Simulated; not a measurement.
# HfZrS4 (model structure): what the settings do to the optical spectrum

Settings are changed, step by step, from a base run on HfZrS4 (model structure). The structure is a model built here, which may or may not match a known phase. It was built so: All Se replaced by S and Ti replaced by Hf in the P2/m structure of ZrTiSe4. The cell given below was relaxed beforehand with the program.

Calculated with an electronic-structure code; DFT, PBE, plane-wave PAW, default files, scalar-relativistic, independent-particle optical response without local fields.

Report form: the programs' logs are mostly left out.

### Step 1. The starting structure

The structure is monoclinic, space group P2/m (No. 10). The conventional cell has a = 6.353 Å, b = 3.671 Å, c = 6.810 Å, α = 90.00°, β = 90.33°, γ = 90.00°. Nearest to Hf lie 6 S at 2.55 to 2.56 Å. Nearest to Zr lie 6 S at 2.57 to 2.58 Å. S has 2 Hf at 2.56 Å and 1 Zr at 2.58 Å nearest. S has 1 Hf at 2.55 Å and 2 Zr at 2.57 Å nearest. All Se replaced by S and Ti replaced by Hf in the P2/m structure of ZrTiSe4. Farther neighbours and most contacts between anions are not listed.

### Step 2. Spectrum

The spectrum is a sum over vertical transitions between filled and empty bands at the fixed density, so many empty bands are needed.

The input, input.yaml:

```yaml
crystal:
  lattice:
    - [6.8099965992, 0.0, -0.0189615326]
    - [0.0, 3.6709841565, 0.0]
    - [-0.0192723774, 0.0, 6.3529601468]
  atoms:
    - { symbol: Hf, position: [0.0, 0.0, 0.0] }
    - { symbol: Zr, position: [0.0, 0.5, 0.5] }
    - { symbol: S, position: [0.7877943738, 0.5, 0.1630708439] }
    - { symbol: S, position: [0.2122056262, 0.5, 0.8369291561] }
    - { symbol: S, position: [0.7873698481, 0.0, 0.6675255889] }
    - { symbol: S, position: [0.2126301519, 0.0, 0.3324744111] }
kpoints:
  mp_grid: { grid: [4, 6, 4] }
scf:
  occupations: { method: fixed }
hamiltonian:
  xc: pbe
  pseudopotentials: { kind: paw }
output:
  optics:
    e_range: [0, 30]
    de: 0.05
    sigma: 0.1
    nscf_kmesh: { grid: [4, 7, 4] }
    bands: auto
```

Run with:

```console
> dft run input.yaml --threads 2 --pin off --max-ram 5120MiB --backend cpu --events-out ev --progress --plain --runs-dir out
```

The job ended after 9.9 min (2 threads of Arm Neoverse V2, shared host; peak memory 2.1 GiB).

This step gave:

| Property | Result |
| --- | --- |
| electronic dielectric constant ε∞, mean over x, y and z (by symmetry where fewer were run) | 8.563 |
| absorption onset, first axis (α over 10⁴ cm⁻¹, or the direct gap if that lies higher) | 1.836 eV |
| main peak of Im epsilon, first axis | 8.491 eV |
| centre of weight of the strongest loss peak in the window | 18.65 eV |
| photocurrent from vertical transitions in a film 500 nm thick on a perfect mirror (two passes), AM1.5G, no front reflection, all carriers collected | 25.34 mA/cm² |
| least direct gap on the mesh | 1.179 eV |
| bands summed | 149 |
| spectra valid up to | 40.72 eV |
| program's estimate of the k-sum error in Im epsilon | 0.07 % |
| electrons in the f-sum | 43.58 |

The Im ε has structure finer than the step of the table below, so its rows give means over 0.5 eV, whole bins alone (the curve runs from 0 to 30 eV). Peaks (eV: height): E ∥ x 2.30: 4.69, 6.00: 7.73, 6.60: 7.42, 8.50: 7.86, 12.75: 3.22; E ∥ y 2.40: 24.9, 5.20: 10.4; E ∥ z 2.45: 27.3, 5.80: 10.2.

The Im ε by photon energy; means over each step:

| photon energy (eV) | E ∥ x | E ∥ y | E ∥ z |
| --- | --- | --- | --- |
| 0.5 | 0 | 0 | 0 |
| 1.0 | 1.8e-4 | 0.0268 | 0.0311 |
| 1.5 | 0.0181 | 0.288 | 0.245 |
| 2.0 | 1.87 | 7.08 | 7.14 |
| 2.5 | 4.01 | 19.4 | 20.5 |
| 3.0 | 2.93 | 7.22 | 6.33 |
| 3.5 | 2.58 | 2.83 | 2.75 |
| 4.0 | 2.87 | 3.43 | 3.47 |
| 4.5 | 2.69 | 5.03 | 4.31 |
| 5.0 | 4.26 | 7.56 | 8.60 |
| 5.5 | 6.85 | 8.66 | 8.54 |
| 6.0 | 7.22 | 9.20 | 9.51 |
| 6.5 | 6.63 | 7.58 | 6.69 |
| 7.0 | 5.38 | 4.91 | 5.08 |
| 7.5 | 3.75 | 3.51 | 3.64 |
| 8.0 | 5.86 | 2.99 | 2.92 |
| 8.5 | 7.19 | 3.28 | 3.41 |
| 9.0 | 5.63 | 3.21 | 3.10 |
| 9.5 | 4.38 | 3.46 | 3.57 |
| 10.0 | 2.58 | 3.18 | 3.18 |
| 10.5 | 1.74 | 2.08 | 2.09 |
| 11.0 | 1.93 | 1.90 | 1.89 |
| 11.5 | 1.81 | 1.80 | 1.82 |
| 12.0 | 1.89 | 1.90 | 1.88 |
| 12.5 | 2.71 | 2.36 | 2.39 |
| 13.0 | 2.80 | 2.06 | 2.04 |
| 13.5 | 2.05 | 1.64 | 1.64 |
| 14.0 | 1.55 | 1.46 | 1.44 |
| 14.5 | 1.16 | 1.19 | 1.19 |
| 15.0 | 0.937 | 0.953 | 0.981 |
| 15.5 | 0.947 | 0.825 | 0.815 |
| 16.0 | 0.795 | 0.679 | 0.678 |
| 16.5 | 0.549 | 0.468 | 0.473 |
| 17.0 | 0.440 | 0.394 | 0.401 |
| 17.5 | 0.388 | 0.348 | 0.343 |
| 18.0 | 0.270 | 0.274 | 0.267 |
| 18.5 | 0.255 | 0.233 | 0.234 |
| 19.0 | 0.214 | 0.212 | 0.211 |
| 19.5 | 0.193 | 0.199 | 0.201 |
| 20.0 | 0.182 | 0.162 | 0.164 |
| 20.5 | 0.161 | 0.124 | 0.124 |
| 21.0 | 0.120 | 0.0992 | 0.101 |
| 21.5 | 0.104 | 0.0915 | 0.0910 |
| 22.0 | 0.101 | 0.0905 | 0.0898 |
| 22.5 | 0.115 | 0.101 | 0.103 |
| 23.0 | 0.124 | 0.115 | 0.114 |
| 23.5 | 0.112 | 0.108 | 0.105 |
| 24.0 | 0.0976 | 0.0801 | 0.0801 |
| 24.5 | 0.0897 | 0.0705 | 0.0705 |
| 25.0 | 0.0716 | 0.0631 | 0.0636 |
| 25.5 | 0.0622 | 0.0582 | 0.0578 |
| 26.0 | 0.0569 | 0.0485 | 0.0489 |
| 26.5 | 0.0510 | 0.0439 | 0.0436 |
| 27.0 | 0.0517 | 0.0439 | 0.0445 |
| 27.5 | 0.0542 | 0.0468 | 0.0469 |
| 28.0 | 0.115 | 0.104 | 0.0799 |
| 28.5 | 0.587 | 0.323 | 0.362 |
| 29.0 | 0.765 | 0.500 | 0.547 |
| 29.5 | 0.429 | 0.443 | 0.421 |

### Step 3. Functional PBEsol

Another local or semilocal functional on the same cell shows how much of the result is the choice of functional.

This step: DFT, PBEsol, plane-wave PAW, default files, scalar-relativistic, independent-particle optical response without local fields.

Edit input.yaml of step 2 so:

```diff
@@ -17,3 +17,3 @@
 hamiltonian:
-  xc: pbe
+  xc: pbesol
   pseudopotentials: { kind: paw }
```

It took 9.6 min on 2 threads; peak memory 2.1 GiB; 16 min of CPU time.

Read-outs, printed or worked out from the files:

| Quantity | Value |
| --- | --- |
| electronic dielectric constant ε∞, mean over x, y and z (by symmetry where fewer were run) | 8.905 |
| absorption onset, first axis (α over 10⁴ cm⁻¹, or the direct gap if that lies higher) | 1.771 eV |
| main peak of Im epsilon, first axis | 8.441 eV |
| centre of weight of the strongest loss peak in the window | 18.61 eV |
| photocurrent from vertical transitions in a film 500 nm thick on a perfect mirror (two passes), AM1.5G, no front reflection, all carriers collected | 27.08 mA/cm² |
| least direct gap on the mesh | 1.101 eV |
| spectra valid up to | 40.61 eV |

The Im ε, E ∥ x has structure finer than the step of the table below, so its rows give means over 1 eV, whole bins alone (the curve runs from 0 to 30 eV). Peaks (eV: height): base run 2.3: 4.69, 6.0: 7.73, 6.6: 7.42, 8.5: 7.86, 12.8: 3.22; functional PBEsol 2.2: 4.75, 3.0: 3.41, 6.0: 7.75, 6.6: 7.59, 8.4: 7.82, 12.7: 3.23.

The runs together, line E ∥ x. Im ε, E ∥ x against photon energy; means over each step:

| photon energy (eV) | base run | functional PBEsol |
| --- | --- | --- |
| 1 | 6.3e-4 | 0.00107 |
| 2 | 2.07 | 2.35 |
| 3 | 2.96 | 2.91 |
| 4 | 2.80 | 2.86 |
| 5 | 4.39 | 4.59 |
| 6 | 6.93 | 6.95 |
| 7 | 5.42 | 5.41 |
| 8 | 5.76 | 6.10 |
| 9 | 5.71 | 5.60 |
| 10 | 2.74 | 2.62 |
| 11 | 1.89 | 1.89 |
| 12 | 1.98 | 2.04 |
| 13 | 2.67 | 2.63 |
| 14 | 1.58 | 1.52 |
| 15 | 0.972 | 0.958 |
| 16 | 0.781 | 0.756 |
| 17 | 0.452 | 0.452 |
| 18 | 0.287 | 0.282 |
| 19 | 0.219 | 0.218 |
| 20 | 0.180 | 0.181 |
| 21 | 0.123 | 0.121 |
| 22 | 0.104 | 0.107 |
| 23 | 0.120 | 0.121 |
| 24 | 0.1000 | 0.0981 |
| 25 | 0.0737 | 0.0713 |
| 26 | 0.0561 | 0.0560 |
| 27 | 0.0513 | 0.0524 |
| 28 | 0.209 | 0.284 |
| 29 | 0.661 | 0.617 |

ε∞ goes from 8.56 to 8.91, the least direct gap goes from 1.18 to 1.10 eV, the onset goes from 1.84 to 1.77 eV and the main peak goes from 8.49 to 8.44 eV, at about the same cost.

### Step 4. Sum at the mesh points, shifted, 4×7×4

Without k·p interpolation the sum runs over the mesh points alone, as most programs do it; it is cheaper and noisier.

This step: DFT, PBE, plane-wave PAW, default files, scalar-relativistic, independent-particle optical response without local fields.

Edit input.yaml of step 3 so:

```diff
@@ -17,3 +17,3 @@
 hamiltonian:
-  xc: pbesol
+  xc: pbe
   pseudopotentials: { kind: paw }
@@ -24,3 +24,4 @@
     sigma: 0.1
-    nscf_kmesh: { grid: [4, 7, 4] }
+    nscf_kmesh: { grid: [4, 7, 4], shift: [0.5, 0.5, 0.5] }
+    kdotp_interpolation: "off"
     bands: auto
```

It took 61 s on 2 threads; peak memory 0.9 GiB.

Numbers from this step:

| Property | Result |
| --- | --- |
| electronic dielectric constant ε∞, mean over x, y and z (by symmetry where fewer were run) | 8.345 |
| centre of weight of the strongest loss peak in the window | 18.67 eV |
| least direct gap on the mesh | 1.618 eV |
| bands summed | 147 |
| spectra valid up to | 40.50 eV |
| electrons in the f-sum | 43.51 |

The sum runs over mesh points 0.25 Å⁻¹ apart with no interpolation, so peaks are partly noise of the mesh and static values carry its error.

The Im ε, E ∥ x has structure finer than the step of the table below, so its rows give means over 1 eV, whole bins alone (the curve runs from 0 to 30 eV). Peaks (eV: height): base run 2.3: 4.69, 6.0: 7.73, 6.6: 7.42, 8.5: 7.86, 12.8: 3.22; sum at the mesh points, shifted, 4×7×4 2.4: 5.98, 3.1: 4.64, 3.5: 4.21, 5.5: 11.8, 6.2: 9.14, 8.5: 8.80, 9.2: 6.62.

The runs together, line E ∥ x. Table of Im ε, E ∥ x by photon energy; means over each step:

| photon energy (eV) | base run | sum at the mesh points, shifted, 4×7×4 |
| --- | --- | --- |
| 1 | 6.3e-4 | 2.3e-5 |
| 2 | 2.07 | 2.23 |
| 3 | 2.96 | 2.77 |
| 4 | 2.80 | 2.90 |
| 5 | 4.39 | 4.36 |
| 6 | 6.93 | 7.08 |
| 7 | 5.42 | 5.22 |
| 8 | 5.76 | 5.81 |
| 9 | 5.71 | 5.72 |
| 10 | 2.74 | 2.65 |
| 11 | 1.89 | 1.91 |
| 12 | 1.98 | 2.03 |
| 13 | 2.67 | 2.64 |
| 14 | 1.58 | 1.58 |
| 15 | 0.972 | 0.966 |
| 16 | 0.781 | 0.805 |
| 17 | 0.452 | 0.423 |
| 18 | 0.287 | 0.291 |
| 19 | 0.219 | 0.226 |
| 20 | 0.180 | 0.175 |
| 21 | 0.123 | 0.131 |
| 22 | 0.104 | 0.102 |
| 23 | 0.120 | 0.118 |
| 24 | 0.1000 | 0.104 |
| 25 | 0.0737 | 0.0703 |
| 26 | 0.0561 | 0.0544 |
| 27 | 0.0513 | 0.0533 |
| 28 | 0.209 | 0.212 |
| 29 | 0.661 | 0.663 |

ε∞ goes from 8.56 to 8.35, the least direct gap goes from 1.18 to 1.62 eV and the centre of weight of the strongest loss peak hardly moves (18.65 to 18.67 eV), in 10 % of the base run's time.

### Step 5. Sum at the mesh points, 4×7×4

Edit input.yaml of step 4 so:

```diff
@@ -24,3 +24,3 @@
     sigma: 0.1
-    nscf_kmesh: { grid: [4, 7, 4], shift: [0.5, 0.5, 0.5] }
+    nscf_kmesh: { grid: [4, 7, 4] }
     kdotp_interpolation: "off"
```

The job ended after 71 s (2 threads; peak memory 1 GiB).

Read-outs, printed or worked out from the files:

```
electronic dielectric constant ε∞, mean over x, y and z (by symmetry where fewer were run) : 8.813
centre of weight of the strongest loss peak in the window                                  : 18.63 eV
least direct gap on the mesh                                                               : 1.179 eV
bands summed                                                                               : 149
spectra valid up to                                                                        : 40.72 eV
electrons in the f-sum                                                                     : 43.57
```

The sum runs over mesh points 0.25 Å⁻¹ apart with no interpolation, so peaks are partly noise of the mesh and static values carry its error.

The Im ε, E ∥ x has structure finer than the step of the table below, so its rows give means over 1 eV, whole bins alone (the curve runs from 0 to 30 eV). Peaks (eV: height): base run 2.3: 4.69, 6.0: 7.73, 6.6: 7.42, 8.5: 7.86, 12.8: 3.22; sum at the mesh points, 4×7×4 2.5: 5.39, 3.0: 4.35, 5.3: 6.88, 5.8: 9.69, 6.8: 8.27, 8.5: 8.59, 9.1: 6.55.

The runs together, line E ∥ x. The Im ε, E ∥ x by photon energy; means over each step:

| photon energy (eV) | base run | sum at the mesh points, 4×7×4 |
| --- | --- | --- |
| 1 | 6.3e-4 | 0.00115 |
| 2 | 2.07 | 2.04 |
| 3 | 2.96 | 3.04 |
| 4 | 2.80 | 2.76 |
| 5 | 4.39 | 4.34 |
| 6 | 6.93 | 6.96 |
| 7 | 5.42 | 5.52 |
| 8 | 5.76 | 5.65 |
| 9 | 5.71 | 5.69 |
| 10 | 2.74 | 2.79 |
| 11 | 1.89 | 1.86 |
| 12 | 1.98 | 2.03 |
| 13 | 2.67 | 2.63 |
| 14 | 1.58 | 1.58 |
| 15 | 0.972 | 1.01 |
| 16 | 0.781 | 0.735 |
| 17 | 0.452 | 0.480 |
| 18 | 0.287 | 0.282 |
| 19 | 0.219 | 0.216 |
| 20 | 0.180 | 0.182 |
| 21 | 0.123 | 0.118 |
| 22 | 0.104 | 0.106 |
| 23 | 0.120 | 0.120 |
| 24 | 0.1000 | 0.0986 |
| 25 | 0.0737 | 0.0729 |
| 26 | 0.0561 | 0.0581 |
| 27 | 0.0513 | 0.0492 |
| 28 | 0.209 | 0.211 |
| 29 | 0.661 | 0.659 |

ε∞ goes from 8.56 to 8.81, the least direct gap stays at 1.18 eV and the centre of weight of the strongest loss peak stays at 18.6 eV, in 12 % of the base run's time.

### Step 6. Line width, 0.3 eV

The broadening is typed; it stands in for lifetimes and for the finite mesh, and it sets peak heights.

Edit input.yaml of step 5 so:

```diff
@@ -23,5 +23,4 @@
     de: 0.05
-    sigma: 0.1
+    sigma: 0.3
     nscf_kmesh: { grid: [4, 7, 4] }
-    kdotp_interpolation: "off"
     bands: auto
```

Wall time 9.2 min (2 threads); peak memory 2.2 GiB.

This step gave:

```
electronic dielectric constant ε∞, mean over x, y and z (by symmetry where fewer were run)                                                          : 8.592
absorption onset, first axis (α over 10⁴ cm⁻¹, or the direct gap if that lies higher)                                                               : 1.685 eV
main peak of Im epsilon, first axis                                                                                                                 : 5.837 eV
centre of weight of the strongest loss peak in the window                                                                                           : 18.66 eV
photocurrent from vertical transitions in a film 500 nm thick on a perfect mirror (two passes), AM1.5G, no front reflection, all carriers collected : 29.66 mA/cm²
bands summed                                                                                                                                        : 151
spectra valid up to                                                                                                                                 : 40.61 eV
program's estimate of the k-sum error in Im epsilon                                                                                                 : 0.04 %
electrons in the f-sum                                                                                                                              : 43.62
```

The Im ε, E ∥ x has structure finer than the step of the table below, so its rows give means over 0.5 eV, whole bins alone (the curve runs from 0 to 30 eV). Peaks (eV: height): base run 2.30: 4.69, 6.00: 7.73, 6.60: 7.42, 8.50: 7.86, 12.75: 3.22; line width, 0.3 eV 2.40: 3.92, 5.85: 7.28, 8.40: 7.11, 12.80: 2.94.

The runs together, line E ∥ x. Table of Im ε, E ∥ x by photon energy; means over each step:

| photon energy (eV) | base run | line width, 0.3 eV |
| --- | --- | --- |
| 0.5 | 0 | 0 |
| 1.0 | 1.8e-4 | 9.5e-4 |
| 1.5 | 0.0181 | 0.129 |
| 2.0 | 1.87 | 1.97 |
| 2.5 | 4.01 | 3.67 |
| 3.0 | 2.93 | 2.96 |
| 3.5 | 2.58 | 2.69 |
| 4.0 | 2.87 | 2.83 |
| 4.5 | 2.69 | 2.83 |
| 5.0 | 4.26 | 4.34 |
| 5.5 | 6.85 | 6.67 |
| 6.0 | 7.22 | 7.07 |
| 6.5 | 6.63 | 6.60 |
| 7.0 | 5.38 | 5.39 |
| 7.5 | 3.75 | 4.11 |
| 8.0 | 5.86 | 5.80 |
| 8.5 | 7.19 | 6.86 |
| 9.0 | 5.63 | 5.68 |
| 9.5 | 4.38 | 4.34 |
| 10.0 | 2.58 | 2.68 |
| 10.5 | 1.74 | 1.84 |
| 11.0 | 1.93 | 1.91 |
| 11.5 | 1.81 | 1.82 |
| 12.0 | 1.89 | 1.95 |
| 12.5 | 2.71 | 2.66 |
| 13.0 | 2.80 | 2.72 |
| 13.5 | 2.05 | 2.06 |
| 14.0 | 1.55 | 1.57 |
| 14.5 | 1.16 | 1.18 |
| 15.0 | 0.937 | 0.958 |
| 15.5 | 0.947 | 0.941 |
| 16.0 | 0.795 | 0.785 |
| 16.5 | 0.549 | 0.550 |
| 17.0 | 0.440 | 0.447 |
| 17.5 | 0.388 | 0.382 |
| 18.0 | 0.270 | 0.280 |
| 18.5 | 0.255 | 0.252 |
| 19.0 | 0.214 | 0.217 |
| 19.5 | 0.193 | 0.194 |
| 20.0 | 0.182 | 0.181 |
| 20.5 | 0.161 | 0.158 |
| 21.0 | 0.120 | 0.122 |
| 21.5 | 0.104 | 0.105 |
| 22.0 | 0.101 | 0.103 |
| 22.5 | 0.115 | 0.115 |
| 23.0 | 0.124 | 0.122 |
| 23.5 | 0.112 | 0.112 |
| 24.0 | 0.0976 | 0.0988 |
| 24.5 | 0.0897 | 0.0882 |
| 25.0 | 0.0716 | 0.0727 |
| 25.5 | 0.0622 | 0.0625 |
| 26.0 | 0.0569 | 0.0566 |
| 26.5 | 0.0510 | 0.0519 |
| 27.0 | 0.0517 | 0.0515 |
| 27.5 | 0.0542 | 0.0559 |
| 28.0 | 0.115 | 0.168 |
| 28.5 | 0.587 | 0.554 |
| 29.0 | 0.765 | 0.706 |
| 29.5 | 0.429 | 0.475 |

ε∞ goes from 8.56 to 8.59, the least direct gap stays at 1.18 eV, the onset goes from 1.84 to 1.69 eV and the main peak, at 8.49 eV before, now lies at 5.84 eV (another peak of like height takes the lead), at about the same cost.

### Step 7. A changed input

In this try the input is made faulty on purpose, to show what that does.

Edit input.yaml of step 6 so:

```diff
@@ -15,3 +15,4 @@
 scf:
-  occupations: { method: fixed }
+  occupations: { method: methfessel_paxton, width: 2.0 }
+  max_iter: 75
 hamiltonian:
@@ -23,3 +24,3 @@
     de: 0.05
-    sigma: 0.3
+    sigma: 0.1
     nscf_kmesh: { grid: [4, 7, 4] }
```

Run time: 7.7 min. Hardware: 2 threads; peak memory 2.5 GiB.

The run was cut off at the time limit after its SCF cycle had converged; no result of it is taken.

The fault put into the input: a smearing of electronvolts (scf.occupations).

The base run's input doesn't have this fault.

### Step 8. Cost and result

Missteps, static runs and runs along another axis are left out of this table.

Times are for 2 threads of Arm Neoverse V2, shared host. The series side by side:

| no. | run | least direct gap on the mesh (eV) | electronic dielectric constant ε∞, mean over x, y and z (by symmetry where fewer were run) | centre of weight of the strongest loss peak in the window (eV) | time | memory (GiB) |
| --- | --- | --- | --- | --- | --- | --- |
| 1 | spectrum | 1.179 | 8.563 | 18.65 | 9.9 min | 2.1 |
| 2 | functional PBEsol | 1.101 | 8.905 | 18.61 | 9.6 min | 2.1 |
| 3 | sum at the mesh points, shifted, 4×7×4 (k not converged) | 1.618 | 8.345 | 18.67 | 61 s | 0.9 |
| 4 | sum at the mesh points, 4×7×4 (k not converged) | 1.179 | 8.813 | 18.63 | 71 s | 1.0 |
| 5 | line width, 0.3 eV | 1.179 | 8.592 | 18.66 | 9.2 min | 2.2 |

### Step 9. Results

| Item | Value |
| --- | --- |
| electronic dielectric constant ε∞, mean over x, y and z (by symmetry where fewer were run) (independent particles) | 8.56 |
| absorption onset, first axis (α over 10⁴ cm⁻¹, or the direct gap if that lies higher) | 1.84 eV |
| main peak of Im epsilon, first axis | 8.49 eV |
| centre of weight of the strongest loss peak in the window, first axis | 18.6 eV |
| photocurrent from vertical transitions in a film 500 nm thick on a perfect mirror (two passes), AM1.5G, no front reflection, all carriers collected | 25.3 mA/cm² |

**Reading.** ε∞, missteps apart, moves most in “functional PBEsol” (+4 %), “sum at the mesh points, 4×7×4” (+3 %) and “sum at the mesh points, shifted, 4×7×4” (-3 %). It changes by under 1 % in “line width, 0.3 eV”. The absorption coefficient passes 10⁴ cm⁻¹ only at 1.84 eV, 0.66 eV above the least direct gap: the lowest transitions are weak or forbidden for this polarisation, or few states take part. Across the runs of step 8 the least direct gap on the mesh runs from 1.10 eV (functional PBEsol) to 1.62 eV (sum at the mesh points, shifted, 4×7×4 (k not converged)), while the wall time spans a factor of 9.7. Excitons and phonon-assisted transitions are missing, and so are local fields; PBE gaps are as a rule too small, which pulls the onset down and ε∞ up. In the base run ε includes the program's bounded estimate of what the bands above those summed add. Spin-orbit coupling is left out although heavy atoms are present. Besides steps told in other documents, this task had 1 step that ran out of time; those not told in a step above aren't shown.

[Logs are printed without paths, hosts, clocks, repeated set-up lines and the standing remarks that a program may print on its own settings, such as how far it seeks lower states.]

[Hosts, paths, dates, database ids (printed as entryN), source tags and the programs' standing remarks are cut or masked in the printed files.]
